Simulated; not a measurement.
# SrGe2N2 (model structure): what the settings do to the optical spectrum, part 2 of 2

How far do the settings move the optical read-outs of SrGe2N2 (model structure)? The structure is a model built here, which may or may not match a known phase.

DFT, PBE, plane-wave PAW, default files, scalar-relativistic, independent-particle optical response without local fields.

So far. Step 4 (Spin-orbit coupling): The static polarisability stays at 6.02 Å, the least direct gap stays at 1.95 eV, the onset stays at 2.52 eV and the strongest peak stays at 4.96 eV, at 10 times the base run's time. Step 5 (Coarser mesh, 6×6×1): The static polarisability stays at 6.02 Å, the least direct gap goes from 1.95 to 1.93 eV, the onset stays at 2.52 eV and the strongest peak stays at 4.96 eV, in 39 % of the base run's time.

## Step 7: Open boundary along the normal (continued)

The absorbance of the free sheet has structure finer than the step of the table below, so its rows give means over 0.5 eV, whole bins alone (the curve runs from 0 to 15 eV). Peaks (eV: height): base run 3.85: 22.3, 4.95: 26.1, 5.80: 25.2, 6.60: 23.7; open boundary along the normal 3.85: 22.3, 4.95: 26.1, 5.80: 25.2, 6.60: 23.8.

The runs together. The absorbance of the free sheet by photon energy; means over each step:

```
photon energy (eV)  base run (%)  open boundary along the normal (%)
               1.5       0.00105                             0.00105
               2.0         0.139                               0.139
               2.5         0.887                               0.887
               3.0          9.24                                9.24
               3.5          19.9                                19.9
               4.0          20.5                                20.5
               4.5          17.5                                17.5
               5.0          24.2                                24.2
               5.5          22.9                                22.9
               6.0          20.7                                20.7
               6.5          19.7                                19.6
               7.0          15.4                                15.5
               7.5          14.5                                14.5
               8.0          11.3                                11.3
               8.5          9.71                                9.70
               9.0          8.62                                8.70
               9.5          9.80                                9.72
              10.0          8.72                                8.73
              10.5          5.70                                5.73
              11.0          4.32                                4.20
              11.5          4.63                                4.89
              12.0          5.02                                4.82
              12.5          4.95                                4.99
              13.0          5.38                                5.32
              13.5          4.18                                4.51
              14.0          4.63                                4.26
              14.5          4.14                                4.09
```

The static polarisability stays at 6.02 Å, the least direct gap stays at 1.95 eV, the onset stays at 2.52 eV and the strongest peak stays at 4.96 eV, at 1.8 times the base run's time.

## Step 8: Sum at the mesh points, 13×13×1

How good is the plain sum over mesh points?

input.yaml

```yaml
crystal:
  lattice:
    - [3.2843628751, 5.7e-09, 0.0]
    - [-1.6421814425, 2.8443416822, 0.0]
    - [0.0, 0.0, 20.66]
  atoms:
    - { symbol: Sr, position: [0.6666666667, 0.3333333333, 0.5] }
    - { symbol: Ge, position: [0.0, 0.0, 0.363083812] }
    - { symbol: Ge, position: [0.3333333333, 0.6666666667, 0.636916188] }
    - { symbol: "N", position: [0.0, 0.0, 0.584407828] }
    - { symbol: "N", position: [0.3333333333, 0.6666666667, 0.415592172] }
kpoints:
  mp_grid: { grid: [9, 9, 1] }
scf:
  occupations: { method: fixed }
hamiltonian:
  xc: pbe
  pseudopotentials: { kind: paw }
output:
  optics:
    e_range: [0, 15]
    de: 0.05
    sigma: 0.15
    nscf_kmesh: { grid: [13, 13, 1] }
    kdotp_interpolation: "off"
    bands: { spectra_wanted_up_to: 15 }
```

Launch:

```bash
dft run input.yaml --threads 4 --pin off --max-ram 8192MiB --backend cpu --events-out ev --progress --plain --runs-dir out
```

Elapsed: 9.2 s, on 4 threads of Arm Neoverse V2, shared host; peak memory 0.65 GiB; 33 s of CPU time.

This step gave:

| Quantity | Value |
| --- | --- |
| static polarisability along x | 6.023 Å |
| bands summed | 72 |
| spectra valid up to | 21.65 eV |
| electrons in the f-sum | 23.95 |

The sum runs over mesh points 0.17 Å⁻¹ apart with no interpolation, so peaks are partly noise of the mesh and static values carry its error.

The absorbance of the free sheet has structure finer than the step of the table below, so its rows give means over 0.5 eV, whole bins alone (the curve runs from 0 to 15 eV). Peaks (eV: height): base run 3.85: 22.3, 4.95: 26.1, 5.80: 25.2, 6.60: 23.7; sum at the mesh points, 13×13×1 3.60: 23.9, 4.95: 28.5, 5.75: 26.1, 6.55: 23.0.

The runs together. Table of absorbance of the free sheet by photon energy; means over each step:

```
photon energy (eV)  base run (%)  sum at the mesh points, 13×13×1 (%)
               1.5       0.00105                              0.00125
               2.0         0.139                                0.123
               2.5         0.887                                0.830
               3.0          9.24                                 9.41
               3.5          19.9                                 20.4
               4.0          20.5                                 19.0
               4.5          17.5                                 17.9
               5.0          24.2                                 25.1
               5.5          22.9                                 21.7
               6.0          20.7                                 21.6
               6.5          19.7                                 19.0
               7.0          15.4                                 15.4
               7.5          14.5                                 14.6
               8.0          11.3                                 11.7
               8.5          9.71                                 9.41
               9.0          8.62                                 8.90
               9.5          9.80                                 9.48
              10.0          8.72                                 9.11
              10.5          5.70                                 5.29
              11.0          4.32                                 4.55
              11.5          4.63                                 4.63
              12.0          5.02                                 4.88
              12.5          4.95                                 5.00
              13.0          5.38                                 5.61
              13.5          4.18                                 3.79
              14.0          4.63                                 4.83
              14.5          4.14                                 4.08
```

The static polarisability stays at 6.02 Å and the least direct gap stays at 1.95 eV, in 40 % of the base run's time.

## Step 9: Cost and result

Missteps, static runs and runs along another axis are left out of this table.

Times are for 4 threads of Arm Neoverse V2, shared host. The runs compared:

```
no.                                                run  least direct gap on the mesh (eV)  static polarisability along x (Å)     time  memory (GiB)
  1                                           spectrum                              1.952                              6.021     23 s           1.2
  2                                spin-orbit coupling                              1.949                              6.023  3.9 min           2.2
  3                                coarser mesh, 6×6×1                              1.934                              6.019    8.8 s          0.82
  4                     open boundary along the normal                              1.952                              6.021     41 s           1.3
  5  sum at the mesh points, 13×13×1 (k not converged)                              1.952                              6.023    9.2 s          0.65
```

## Step 10: Outcome

```json
{"static polarisability along x": "6.02 Å", "onset (0.5 % absorbance, or the direct gap if higher)": "2.52 eV", "strongest absorbance peak": "4.96 eV", "peak absorbance": "26.1 %"}
```

In words: The static polarisability changes by under 1 % in “spin-orbit coupling”, “sum at the mesh points, 13×13×1”, “coarser mesh, 6×6×1” and “open boundary along the normal”. The absorbance passes 0.5 % only at 2.52 eV, 0.57 eV above the least direct gap: the lowest transitions are weak or forbidden for this polarisation, or few states take part. Excitons and phonon-assisted transitions are missing, and so are local fields; PBE gaps are as a rule too small, which pulls the onset down and the polarisability up. In the base run ε includes the program's bounded estimate of what the bands above those summed add. In the base run the cell is 20.7 Å high, and the in-plane polarisability is (ε − 1) times that height over 4π; a run in another cell uses its own height.

[Logs are printed without paths, hosts, clocks, repeated set-up lines and the standing remarks that a program may print on its own settings, such as how far it seeks lower states.]

[Hosts, paths, dates, database ids (printed as entryN), source tags and the programs' standing remarks are cut or masked in the printed files.]
